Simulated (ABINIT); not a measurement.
An input for ABINIT 10.8.3.22 (patched build) (RbBr (Fm-3m)):

```
acell 3*1.0 Angstrom
rprim 
  0.000000000000 3.427000000000 3.427000000000
  3.427000000000 0.000000000000 3.427000000000
  3.427000000000 3.427000000000 -0.000000000000
ntypat 2
znucl 37 35
natom 2
typat 1 2
xred 
  0.000000000000 0.000000000000 0.000000000000
  0.500000000000 0.500000000000 0.500000000000
pp_dirpath "pseudos"
pseudos "Rb.upf, Br.upf"
ecut 19
ngkpt 4 4 4
nshiftk 1
shiftk 0 0 0
kptopt 1
chksymbreak 0
istwfk *1
occopt 1
irdwfk 1
optdriver 4
nband 35
gwcalctyp 0
ecutsigx 19
symsigma 0
nkptgw 1
kptgw 
  0.0000000000 0.0000000000 0.0000000000
bdgw 
  6 12
ecuteps 3.2
irdscr 1
ppmodel 1
indata_prefix "in"
outdata_prefix "out"
tmpdata_prefix "tmp"
```

The database entry behind the starting cell differs from later determinations by our own check (about 0.5 % short), so it need not match the best structure at ambient conditions.

```sh
abinit run.abi > log
```

Question: Estimate wall time and host memory on 1 MPI rank of Arm Neoverse V2, shared host.

It took 21 s; on shared hardware allow 10 s to 42 s. Peak host memory was 0.16 GiB.

[Paths, hosts, dates, memory and timing lines, banners, echoed tables and standing remarks are left out of the program output.]

[Logs are printed without paths, hosts, clocks, repeated set-up lines and the standing remarks that a program may print on its own settings, such as how far it seeks lower states.]

[Runs of the session that timed out or met a known fault of the program may be left out.]

[Hosts, paths, dates, database ids (printed as entryN), source tags and the programs' standing remarks are cut or masked in the printed files.]

[G0W0 gaps are taken among the corrected bands and points alone; a level outside them can change the order at an edge.]

[Where the unnamed code stands beside ABINIT at settings called matched, ABINIT's density can come from a denser mesh and the files from another edition; pairs whose starting gaps differed by over 0.03 eV were left out, so agreement reads better than it is.]
